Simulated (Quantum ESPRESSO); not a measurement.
# Angle-resolved view of the (211) face of fcc Al (24-atom slab), part 3 of 5

How far below the vacuum do the levels of the (211) face of fcc Al (24-atom slab) lie, and where along the normal do they sit?

Quantum ESPRESSO 7.5; DFT, PBEsol, plane waves, ultrasoft GBRV pseudopotentials, scalar-relativistic.

So far: The starting structure; Relaxation; Self-consistent run; Planar potential and vacuum level.

## (5) Projected DOS and spectra

projwfc.x splits the states by atom and shell, which the spectra need, since each shell has its own cross section.

projwfc.in reads:

```
&projwfc
  prefix = 'pes'
  outdir = './tmp'
  filpdos = 'pes'
  ngauss = 0
  degauss = 0.01102
  DeltaE = 0.05
  Emin = -27.39
  Emax = 14.61
/
```

The run is started by

```
$ OMP_NUM_THREADS=1 mpirun -n 4 projwfc.x -in projwfc.in > projwfc.out
```

Output:

```text
[banner, memory and clock lines left out]
Program PROJWFC v.7.5 starts

          URL

     ./tmp/pes.save/

     IMPORTANT: XC functional enforced from input :
     Exchange-correlation= PBESOL
                           (   1   4  10   8   0   0   0)
     Any further DFT definition will be discarded
     Please, verify this is what you really want

     negative rho (up, down):  5.950E-04 0.000E+00

     Gaussian broadening (read from input): ngauss,degauss=   0    0.011020

     Calling projwave ....
     one sub-group per band group will be used

     linear algebra parallelized on   4 procs

  Problem Sizes
  natomwfc =           96
  nx       =           48
  nbnd     =           59
  nkstot   =           81
  npwx     =         5161
  nkb      =          216

     Atomic states used for projection
     (read from pseudopotential files):

     state #   1: atom   1 (Al ), wfc  1 (l=0 m= 1)
     state #   2: atom   1 (Al ), wfc  2 (l=1 m= 1)
     state #   3: atom   1 (Al ), wfc  2 (l=1 m= 2)
     state #   4: atom   1 (Al ), wfc  2 (l=1 m= 3)
     state #   5: atom   2 (Al ), wfc  1 (l=0 m= 1)
     state #   6: atom   2 (Al ), wfc  2 (l=1 m= 1)
     state #   7: atom   2 (Al ), wfc  2 (l=1 m= 2)
     state #   8: atom   2 (Al ), wfc  2 (l=1 m= 3)
     state #   9: atom   3 (Al ), wfc  1 (l=0 m= 1)
     state #  10: atom   3 (Al ), wfc  2 (l=1 m= 1)
     state #  11: atom   3 (Al ), wfc  2 (l=1 m= 2)
     state #  12: atom   3 (Al ), wfc  2 (l=1 m= 3)
     state #  13: atom   4 (Al ), wfc  1 (l=0 m= 1)
     state #  14: atom   4 (Al ), wfc  2 (l=1 m= 1)
     state #  15: atom   4 (Al ), wfc  2 (l=1 m= 2)
     state #  16: atom   4 (Al ), wfc  2 (l=1 m= 3)
[...]
state #  89: atom  23 (Al ), wfc  1 (l=0 m= 1)
     state #  90: atom  23 (Al ), wfc  2 (l=1 m= 1)
     state #  91: atom  23 (Al ), wfc  2 (l=1 m= 2)
     state #  92: atom  23 (Al ), wfc  2 (l=1 m= 3)
     state #  93: atom  24 (Al ), wfc  1 (l=0 m= 1)
     state #  94: atom  24 (Al ), wfc  2 (l=1 m= 1)
     state #  95: atom  24 (Al ), wfc  2 (l=1 m= 2)
     state #  96: atom  24 (Al ), wfc  2 (l=1 m= 3)

 k =   0.0000000000  0.0000000000  0.0000000000
==== e(   1) =    -8.40691 eV ====
     psi = 0.073*[#  45]+0.073*[#  49]+0.071*[#  41]+0.071*[#  53]+0.066*[#  37]
          +0.066*[#  57]+0.060*[#  33]+0.060*[#  61]+0.053*[#  29]+0.053*[#  65]
          +0.044*[#  25]+0.044*[#  69]+0.034*[#  21]+0.034*[#  73]+0.026*[#  17]
          +0.026*[#  77]+0.018*[#  13]+0.018*[#  81]+0.011*[#   9]+0.011*[#  85]
          +0.007*[#   5]+0.007*[#  89]+0.005*[#  14]+0.005*[#  82]+0.004*[#  10]
          +0.004*[#  18]+0.004*[#  78]+0.004*[#  86]+0.004*[#  22]+0.004*[#  74]
          +0.004*[#   1]+0.004*[#   6]+0.004*[#  90]+0.004*[#  93]+0.003*[#  26]
          +0.003*[#  70]+0.003*[#   2]+0.003*[#  94]+0.002*[#  30]+0.002*[#  66]
          +0.001*[#  34]+0.001*[#  62]
    |psi|^2 = 0.994
==== e(   2) =    -8.13748 eV ====
     psi = 0.059*[#  21]+0.059*[#  73]+0.058*[#  25]+0.058*[#  69]+0.055*[#  17]
          +0.055*[#  77]+0.050*[#  29]+0.050*[#  65]+0.045*[#  13]+0.045*[#  81]
          +0.036*[#  33]+0.036*[#  61]+0.029*[#   9]+0.029*[#  85]+0.024*[#  46]
          +0.024*[#  50]+0.021*[#  37]+0.021*[#  57]+0.021*[#  42]+0.021*[#  54]
          +0.019*[#   5]+0.019*[#  89]+0.016*[#  38]+0.016*[#  58]+0.011*[#   1]
          +0.011*[#  93]+0.010*[#  34]+0.010*[#  62]+0.008*[#   6]+0.008*[#  90]
          +0.008*[#  10]+0.008*[#  41]+0.008*[#  53]+0.008*[#  86]+0.007*[#   2]
          +0.007*[#  94]+0.005*[#  14]+0.005*[#  82]+0.004*[#  30]+0.004*[#  66]
          +0.002*[#  18]+0.002*[#  78]
    |psi|^2 = 0.994
==== e(   3) =    -7.68954 eV ====
     psi = 0.052*[#  13]+0.052*[#  81]+0.045*[#  17]+0.045*[#  77]+0.042*[#  45]
          +0.042*[#  49]+0.039*[#   9]+0.039*[#  85]+0.037*[#  30]+0.037*[#  66]
          +0.035*[#  34]+0.035*[#  62]+0.031*[#   5]+0.031*[#  89]+0.030*[#  41]
[...]
+0.001*[#  65]
    |psi|^2 = 0.994
==== e(   4) =    -7.08507 eV ====
     psi = 0.044*[#  22]+0.044*[#  74]+0.042*[#  26]+0.042*[#  70]+0.040*[#  46]
[...]
+0.002*[#  45]+0.002*[#  49]+0.002*[#  34]+0.002*[#  62]
    |psi|^2 = 0.994
==== e(   5) =    -6.34030 eV ====
     psi = 0.054*[#  18]+0.054*[#  78]+0.045*[#  38]+0.045*[#  58]+0.044*[#   5]
[...]
+0.001*[#  96]
    |psi|^2 = 0.994
==== e(   6) =    -5.49583 eV ====
     psi = 0.048*[#  21]+0.048*[#  37]+0.048*[#  57]+0.048*[#  73]+0.047*[#   1]
[...]
+0.001*[#  12]+0.001*[#  88]+0.001*[#   9]+0.001*[#  85]
    |psi|^2 = 0.994
==== e(   7) =    -5.42600 eV ====
     psi = 0.073*[#  48]+0.073*[#  52]+0.066*[#  40]+0.066*[#  60]+0.061*[#  36]
[...]
+0.001*[#   4]+0.001*[#  96]+0.001*[#  30]+0.001*[#  66]
    |psi|^2 = 0.994
==== e(   8) =    -5.39963 eV ====
     psi = 0.079*[#  44]+0.079*[#  56]+0.055*[#  32]+0.055*[#  68]+0.050*[#  45]
[...]
+0.001*[#  10]+0.001*[#  21]+0.001*[#  73]+0.001*[#  86]
    |psi|^2 = 0.994
==== e(   9) =    -5.16144 eV ====
     psi = 0.079*[#  20]+0.079*[#  80]+0.074*[#  32]+0.074*[#  68]+0.044*[#  21]
[...]
|psi|^2 = 0.995
==== e(  10) =    -5.16075 eV ====
     psi = 0.069*[#  24]+0.069*[#  76]+0.068*[#  72]+0.068*[#  28]+0.050*[#  17]
[...]
+0.001*[#  10]+0.001*[#  86]
    |psi|^2 = 0.995
==== e(  11) =    -4.71988 eV ====
     psi = 0.061*[#  16]+0.061*[#  84]+0.060*[#  48]+0.060*[#  52]+0.050*[#  12]
[...]
|psi|^2 = 0.995
==== e(  12) =    -4.69502 eV ====
     psi = 0.075*[#  20]+0.075*[#  80]+0.055*[#  44]+0.055*[#  56]+0.044*[#   9]
[...]
+0.001*[#  30]+0.001*[#  66]
    |psi|^2 = 0.995
==== e(  13) =    -4.52104 eV ====
     psi = 0.073*[#   1]+0.073*[#  93]+0.056*[#  14]+0.056*[#  82]+0.052*[#  33]
[...]
+0.001*[#  78]
    |psi|^2 = 0.995
==== e(  14) =    -4.11649 eV ====
     psi = 0.058*[#  12]+0.058*[#  88]+0.053*[#  36]+0.053*[#  64]+0.051*[#  16]
[...]
+0.002*[#  49]+0.001*[#  21]+0.001*[#  73]
    |psi|^2 = 0.995
==== e(  15) =    -3.99660 eV ====
     psi = 0.060*[#  26]+0.060*[#  70]+0.054*[#   9]+0.054*[#  85]+0.045*[#  37]
[...]
+0.002*[#   2]+0.002*[#  94]+0.001*[#   4]
    |psi|^2 = 0.994
==== e(  16) =    -3.59982 eV ====
     psi = 0.070*[#   1]+0.070*[#  93]+0.065*[#  34]+0.065*[#  62]+0.056*[#  22]
[...]
+0.002*[#  36]+0.002*[#  64]+0.002*[#  25]+0.002*[#  69]
    |psi|^2 = 0.994
[...]
+0.001*[#  80]
[...]
+0.001*[#  36]+0.001*[#  64]
[...]
+0.001*[#  70]
[...]
+0.002*[#  86]+0.001*[#  20]+0.001*[#  80]
[...]
+0.001*[#  50]
[...]
+0.001*[#  70]
[...]
+0.001*[#  32]+0.001*[#  68]
[...]
+0.002*[#  41]+0.002*[#  42]+0.002*[#  53]+0.002*[#  54]
[...]
+0.001*[#  90]+0.001*[#  25]+0.001*[#  69]
[...]
+0.001*[#  21]+0.001*[#  73]+0.001*[#  30]+0.001*[#  66]
[...]
+0.001*[#  76]
[...]
+0.001*[#   9]+0.001*[#  85]
[...]
+0.003*[#  96]+0.001*[#  46]+0.001*[#  50]
[...]
+0.001*[#  84]
[...]
+0.001*[#  38]+0.001*[#  58]+0.001*[#  69]
[...]
+0.001*[#   8]+0.001*[#  92]+0.001*[#  93]
[...]
+0.001*[#  74]+0.001*[#  42]+0.001*[#  54]
[...]
+0.001*[#  22]+0.001*[#  74]
[...]
+0.001*[#  66]+0.001*[#  74]+0.001*[#  14]+0.001*[#  82]
[...]
+0.001*[#  92]
[...]
+0.001*[#  18]+0.001*[#  78]+0.001*[#  88]
[...]
+0.001*[#  53]
[...]
+0.002*[#  65]+0.002*[#  80]
[...]
+0.003*[#  70]
[...]
+0.001*[#  13]+0.001*[#  81]+0.001*[#  20]+0.001*[#  80]
[...]
+0.001*[#  62]+0.001*[#  72]
[...]
+0.001*[#  58]
[...]
+0.002*[#  74]
[...]
+0.001*[#  77]
[...]
+0.001*[#  36]+0.001*[#  64]
[...]
+0.001*[#  26]+0.001*[#  70]
[...]
+0.001*[#  33]+0.001*[#  61]+0.001*[#  68]
[...]
+0.001*[#  86]+0.001*[#  20]+0.001*[#  80]
[...]
+0.001*[#  40]+0.001*[#  60]+0.001*[#  86]
[...]
+0.002*[#  54]+0.002*[#  81]+0.001*[#  17]+0.001*[#  77]
[...]
+0.001*[#  37]+0.001*[#  57]+0.001*[#  81]
[...]
+0.002*[#  37]+0.002*[#  57]+0.002*[#  89]
[...]
+0.001*[#  17]+0.001*[#  77]
[...]
+0.001*[#  32]+0.001*[#   9]+0.001*[#  85]
[...]
k =   0.0000000000  0.0255155154  0.0000000000
[...]
+0.001*[#  34]+0.001*[#  62]
[...]
+0.002*[#  18]+0.002*[#  78]
[...]
+0.001*[#  65]
[...]
+0.001*[#  30]+0.001*[#  66]+0.001*[#  96]
[...]
+0.001*[#  26]+0.001*[#  70]
[...]
+0.001*[#  10]+0.001*[#  86]
[...]
+0.001*[#  66]+0.001*[#  68]
[...]
+0.003*[#  81]+0.001*[#  32]+0.001*[#  68]
[...]
+0.002*[#  54]
[...]
+0.003*[#  58]
[...]
+0.002*[#  88]+0.001*[#  16]+0.001*[#  84]
[...]
+0.001*[#  25]+0.001*[#  69]
[...]
+0.003*[#  25]+0.003*[#  69]+0.002*[#  21]+0.002*[#  73]
[...]
+0.001*[#  36]+0.001*[#  64]+0.001*[#  16]+0.001*[#  84]
[...]
+0.002*[#  66]+0.002*[#  73]+0.002*[#  45]+0.002*[#  49]
[...]
+0.001*[#  50]+0.001*[#  25]+0.001*[#  69]
[...]
+0.001*[#  50]
[...]
+0.002*[#  70]+0.001*[#  17]+0.001*[#  77]
[...]
+0.002*[#  90]+0.001*[#  40]+0.001*[#  60]
[...]
+0.002*[#  70]+0.002*[#  40]+0.002*[#  60]
[...]
+0.002*[#  88]+0.002*[#  90]+0.001*[#   2]+0.001*[#  94]
[...]
+0.001*[#  32]+0.001*[#  68]
[...]
+0.001*[#  66]
[...]
+0.024*[#  73]+0.021*[#  34]+0.021*[#  62]+0.020*[#  12]+0.020*[#
[... cut ...]
+0.023*[#  33]
[...]
+0.003*[#  50]+0.003*[#  81]+0.002*[#  26]+0.002*[#  10]
[...]
+0.001*[#  18]+0.001*[#  62]+0.001*[#  66]
[...]
+0.001*[#  34]+0.001*[#  78]+0.001*[#  30]
[...]
+0.001*[#  65]+0.001*[#  71]+0.001*[#  95]+0.001*[#   7]
[...]
+0.001*[#  27]+0.001*[#  29]+0.001*[#  38]+0.001*[#  91]
    |psi|^2 = 0.950
==== e(  41) =     3.09047 eV ====
     psi = 0.066*[#  93]+0.053*[#   3]+0.044*[#  88]+0.043*[#  37]+0.035*[#  38]
[...]
+0.001*[#  31]+0.001*[#  25]
    |psi|^2 = 0.955
==== e(  42) =     3.09048 eV ====
     psi = 0.066*[#   1]+0.053*[#  95]+0.044*[#  12]+0.043*[#  57]+0.035*[#  58]
[...]
+0.001*[#  94]
    |psi|^2 = 0.955
==== e(  43) =     3.32338 eV ====
     psi = 0.069*[#  64]+0.049*[#  16]+0.039*[#  56]+0.037*[#  46]+0.034*[#  22]
[...]
+0.001*[#  23]+0.001*[#  41]
    |psi|^2 = 0.920
==== e(  44) =     3.32338 eV ====
     psi = 0.069*[#  36]+0.049*[#  84]+0.039*[#  44]+0.037*[#  50]+0.034*[#  74]
[...]
+0.001*[#  75]
    |psi|^2 = 0.920
==== e(  45) =     3.41770 eV ====
     psi = 0.084*[#  40]+0.061*[#  32]+0.052*[#  30]+0.044*[#   6]+0.044*[#  13]
[...]
|psi|^2 = 0.936
==== e(  46) =     3.41770 eV ====
     psi = 0.084*[#  60]+0.061*[#  68]+0.052*[#  66]+0.044*[#  81]+0.044*[#  90]
[...]
+0.001*[#  56]
    |psi|^2 = 0.936
==== e(  47) =     3.52873 eV ====
     psi = 0.039*[#  69]+0.036*[#  25]+0.031*[#  29]+0.029*[#  65]+0.027*[#  21]
[...]
+0.001*[#  62]+0.001*[#  34]+0.001*[#  88]+0.001*[#  12]
    |psi|^2 = 0.936
==== e(  48) =     3.52874 eV ====
     psi = 0.039*[#  25]+0.036*[#  69]+0.031*[#  65]+0.029*[#  29]+0.027*[#  73]
[...]
+0.012*[#  23]+0.012*[#  31]+0.012*[#  71]+0.011*[#  24]+0.011*[#  18]
          +0.011*[#  67]+0.011*[#  75]+0.011*[#  27]+0.011*[#  79]+0.010*[#  63]
          +0.010*[#  78]+0.010*[#  19]+0.010*[#  90]+0.009*[#  35]+0.010*[#  39]
          +0.009*[#   6]+0.009*[#   1]+0.009*[#  26]+0.009*[#  59]+0.009*[#  92]
          +0.008*[#   8]+0.008*[#   9]+0.008*[#  70]+0.008*[#  93]+0.008*[#   2]
          +0.008*[#  85]+0.007*[#  68]+0.007*[#  89]+0.007*[#  94]+0.007*[#   5]
          +0.007*[#  44]+0.007*[#  32]+0.007*[#  49]+0.006*[#  45]+0.006*[#  56]
          +0.006*[#   4]+0.005*[#  10]+0.005*[#  96]+0.005*[#  86]+0.005*[#  47]
```

The job ended after 14 s (4 MPI ranks of Arm Neoverse V2, shared host; 59 s of CPU time).

This step gave:

```
zero of energy                                 : Fermi level
share of occupied states in no projected shell : 0.0149 of the occupied states in the window
DOS at the Fermi level                         : 10.17 states/eV/cell
```

The DOS has structure finer than the step of the table below, so its rows give means over 0.5 eV, whole bins alone (the curve runs from -11.4 to 1.95 eV). Peaks (eV: height): total -0.45: 10.9, 0.75: 12.6; Al 3p -0.45: 7.28, 0.75: 8.14; Al 3s -4.65: 2.77, -3.55: 2.84, -0.45: 3.17, 0.75: 3.64.

Table of DOS by E, zero at the Fermi level; means over each step; values in states/eV/cell:

| E (eV) | total | Al 3p | Al 3s |
| --- | --- | --- | --- |
| -11.0 | 0.544 | 0.111 | 0.429 |
| -10.5 | 1.77 | 0.651 | 1.11 |
| -10.0 | 2.57 | 1.25 | 1.31 |
| -9.5 | 3.29 | 1.82 | 1.46 |
| -9.0 | 3.85 | 2.29 | 1.53 |
| -8.5 | 4.35 | 2.70 | 1.62 |
| -8.0 | 4.86 | 3.09 | 1.74 |
| -7.5 | 5.12 | 3.33 | 1.77 |
| -7.0 | 5.86 | 3.82 | 2.01 |
| -6.5 | 6.01 | 3.96 | 2.02 |
| -6.0 | 6.47 | 4.25 | 2.18 |
| -5.5 | 6.80 | 4.51 | 2.24 |
| -5.0 | 7.14 | 4.71 | 2.38 |
| -4.5 | 7.63 | 5.03 | 2.54 |
| -4.0 | 7.95 | 5.41 | 2.47 |
| -3.5 | 8.79 | 6.04 | 2.65 |
| -3.0 | 8.37 | 5.98 | 2.29 |
| -2.5 | 9.39 | 6.72 | 2.53 |
| -2.0 | 9.29 | 6.64 | 2.48 |
| -1.5 | 9.19 | 6.45 | 2.52 |
| -1.0 | 9.28 | 6.30 | 2.69 |
| -0.5 | 10.4 | 6.95 | 3.06 |
| 0.0 | 9.95 | 6.54 | 2.92 |
| 0.5 | 10.4 | 6.85 | 2.98 |
| 1.0 | 11.2 | 7.24 | 3.24 |
| 1.5 | 10.8 | 6.94 | 2.95 |

This run's widths, added to any smearing of the DOS itself: Gaussian 0.2 eV, Lorentzian 0.1 eV plus 0.08 an eV of depth. The intensity by binding energy, zero at the Fermi level; values in % of the maximum within 13 eV:

| binding energy (eV) | 21.2 eV | 40.8 eV | 100 eV | 1486.7 eV | 9251.7 eV |
| --- | --- | --- | --- | --- | --- |
| -1 | 2.84 | 2.72 | 2.71 | 2.86 | 2.87 |
| 0 | 53.4 | 52.2 | 52.7 | 54.3 | 54.8 |
| 1 | 89.3 | 88.9 | 89.0 | 89.1 | 88.8 |
| 2 | 85.2 | 87.7 | 88.3 | 84.2 | 82.6 |
| 3 | 79.6 | 76.9 | 77.1 | 79.1 | 78.1 |
| 4 | 79.7 | 72.8 | 71.9 | 80.0 | 80.4 |
| 5 | 74.3 | 65.4 | 64.1 | 75.0 | 76.1 |
| 6 | 66.7 | 57.6 | 56.4 | 67.5 | 68.7 |
| 7 | 58.2 | 49.0 | 48.1 | 59.6 | 61.1 |
| 8 | 49.4 | 39.5 | 39.0 | 51.5 | 53.4 |
| 9 | 40.5 | 29.8 | 29.4 | 43.3 | 45.9 |
| 10 | 29.6 | 19.0 | 18.7 | 33.1 | 36.4 |
| 11 | 13.0 | 7.41 | 7.35 | 15.2 | 17.2 |

Maxima picked by a test of local sharpness, so broad peaks and shoulders can be missing; peaks within 0.45 eV of a curve's cut are left out. Valence peaks, by row:

| photon energy (eV) | binding energy (eV) | height (% of the maximum within 13 eV) | main shell | its share (%) |
| --- | --- | --- | --- | --- |
| 21.2 | 4.57 | 78.71 | Al 3s | 81.83 |
| 21.2 | 3.52 | 84.51 | Al 3s | 79.76 |
| 21.2 | 2.47 | 84.36 | Al 3s | 76.6 |
| 21.2 | 1.42 | 89.18 | Al 3s | 77.37 |
| 21.2 | 0.5201 | 100 | Al 3s | 78.13 |
| 40.8 | 4.57 | 70.72 | Al 3s | 57.9 |
| 40.8 | 3.52 | 79.59 | Al 3s | 53.92 |
| 40.8 | 1.47 | 92.96 | Al 3p | 51.82 |
| 40.8 | 0.4701 | 100 | Al 3p | 52.67 |
| 100 | 4.52 | 69.19 | Al 3p | 52.35 |
| 100 | 3.47 | 78.73 | Al 3p | 56.15 |
| 100 | 1.47 | 92.17 | Al 3p | 61 |
| 100 | 0.4701 | 100 | Al 3p | 61.29 |
| 1487 | 4.57 | 79.08 | Al 3s | 87.23 |
| 1487 | 3.57 | 84.08 | Al 3s | 85.83 |
| 1487 | 2.47 | 83.89 | Al 3s | 83.82 |
| 1487 | 0.5201 | 100 | Al 3s | 85.38 |
| 9252 | 4.57 | 80.05 | Al 3s | 98.27 |
| 9252 | 3.57 | 83.88 | Al 3s | 98.06 |
| 9252 | 2.47 | 82.52 | Al 3s | 97.77 |
| 9252 | 1.92 | 82.91 | Al 3s | 97.77 |
| 9252 | 0.5201 | 100 | Al 3s | 98.03 |

Shapes are the site's partial DOS without matrix elements, which overweights lines from ligand s bands. Table of intensity by emission energy less the core level's binding energy, zero at the Fermi level; read off at these points; values in % of the unpolarised maximum:

| emission energy less the core level's binding energy (eV) | Al K-beta | Al K-beta, E along x | Al K-beta, E along y | Al K-beta, E along z | Al L2,3 |
| --- | --- | --- | --- | --- | --- |
| -11.00 | 8.55 | 8.66 | 8.62 | 8.36 | 18.0 |
| -10.50 | 13.9 | 14.1 | 14.0 | 13.5 | 29.6 |
| -10.00 | 20.1 | 20.4 | 20.4 | 19.5 | 38.2 |
| -9.50 | 26.7 | 27.2 | 27.1 | 25.9 | 44.1 |
| -9.00 | 33.2 | 33.9 | 33.6 | 32.2 | 48.5 |
| -8.50 | 39.3 | 40.2 | 39.8 | 38.0 | 52.3 |
| -8.00 | 45.1 | 46.1 | 45.6 | 43.4 | 56.1 |
| -7.50 | 50.4 | 51.7 | 51.0 | 48.4 | 59.9 |
| -7.00 | 55.3 | 56.9 | 56.1 | 52.9 | 63.9 |
| -6.50 | 60.0 | 62.1 | 60.9 | 57.1 | 67.9 |
| -6.00 | 64.5 | 66.9 | 65.6 | 60.9 | 72.0 |
| -5.50 | 68.8 | 72.0 | 70.3 | 64.1 | 75.7 |
| -5.00 | 73.2 | 77.2 | 75.2 | 67.2 | 80.1 |
| -4.50 | 77.8 | 82.2 | 80.3 | 71.1 | 83.1 |
| -4.00 | 83.4 | 87.7 | 85.2 | 77.4 | 84.8 |
| -3.50 | 89.1 | 92.5 | 89.9 | 84.9 | 85.7 |
| -3.00 | 93.9 | 97.1 | 94.3 | 90.4 | 83.7 |
| -2.50 | 98.4 | 101 | 98.0 | 96.4 | 85.0 |
| -2.00 | 100.0 | 99.1 | 99.1 | 102 | 86.4 |
| -1.50 | 99.0 | 94.7 | 97.4 | 105 | 89.0 |
| -1.15 | 98.1 | 93.1 | 95.7 | 105 | 93.2 |
| -1.00 | 97.6 | 92.5 | 95.0 | 105 | 95.8 |
| -0.50 | 89.0 | 83.4 | 86.1 | 97.1 | 97.5 |
| 0.00 | 56.4 | 52.3 | 54.8 | 61.6 | 56.0 |
| 0.50 | 22.0 | 20.5 | 21.4 | 23.6 | 10.5 |
| 1.00 | 9.06 | 8.64 | 8.88 | 9.55 | 1.94 |

Window up to 2.0 eV. Shell moments, by row:

| element | shell | occupied states an atom | centre of occupied part (eV) | rms width of occupied part (eV) | centre up to the window's top (eV) | rms width up to the window's top (eV) |
| --- | --- | --- | --- | --- | --- | --- |
| Al | 3s | 0.9695 | -4.712 | 3.013 | -3.524 | 3.558 |
| Al | 3p | 1.987 | -4.094 | 2.725 | -2.931 | 3.227 |

Shapes are the site's partial DOS without matrix elements, which overweights lines from ligand s bands. Emission peaks, by row:

| line | energy (eV) | height (%) |
| --- | --- | --- |
| Al K-beta | -2.02 | 100 |
| Al K-beta, E along x | -2.42 | 101 |
| Al K-beta, E along y | -2.07 | 99.12 |
| Al K-beta, E along z | -1.12 | 105.3 |
| Al L2,3 | -3.62 | 85.93 |
| Al L2,3 | -0.6701 | 100 |

The spectra weight each projected shell by its atomic cross section (Dirac–Hartree–Slater) and angular factor, for linear light with the analyser at 10° from the polarisation. Broadening, on top of any smearing of the DOS itself: a Gaussian of 0.2 eV and a Lorentzian of 0.1 eV plus 0.08 times the binding energy (full widths), Fermi edge at 77 K. Each atom is damped by exp[−depth/(λ cos θ)], θ = 60° from the normal, λ from the universal curve. Curves are cut 10 eV under the photon energy, above any shell that the free atom's threshold puts out of reach, or at the lower edge of the window: 11.2 eV at 21.2 eV, 11.5 eV at 40.8 eV, 11.5 eV at 100 eV, 11.5 eV at 1486.7 eV and 11.5 eV at 9251.7 eV. Dipole terms alone, which is rough above 3 keV; no background, satellites or final-state effects.

How the area divides among the shells (%):

| shell | 21.2 eV | 40.8 eV | 100 eV | 1486.7 eV | 9251.7 eV |
| --- | --- | --- | --- | --- | --- |
| Al 3s | 80.8 | 54.4 | 44.8 | 86.8 | 98.2 |
| Al 3p | 19.2 | 45.6 | 55.2 | 13.2 | 1.8 |

At the Fermi level the DOS is 10.17 states/eV a cell, and on the broadened curves Al 3p holds 66 % of the total there.

[end of part 3 of 5]

[Logs are printed without paths, hosts, clocks, repeated set-up lines and the standing remarks that a program may print on its own settings, such as how far it seeks lower states.]

[Hosts, paths, dates, database ids (printed as entryN), source tags and the programs' standing remarks are cut or masked in the printed files.]

[Maps of the electrostatic potential energy from the unnamed code leave out the sawtooth potential of an applied field or a dipole correction, so their vacuum need not be flat; work functions include it.]
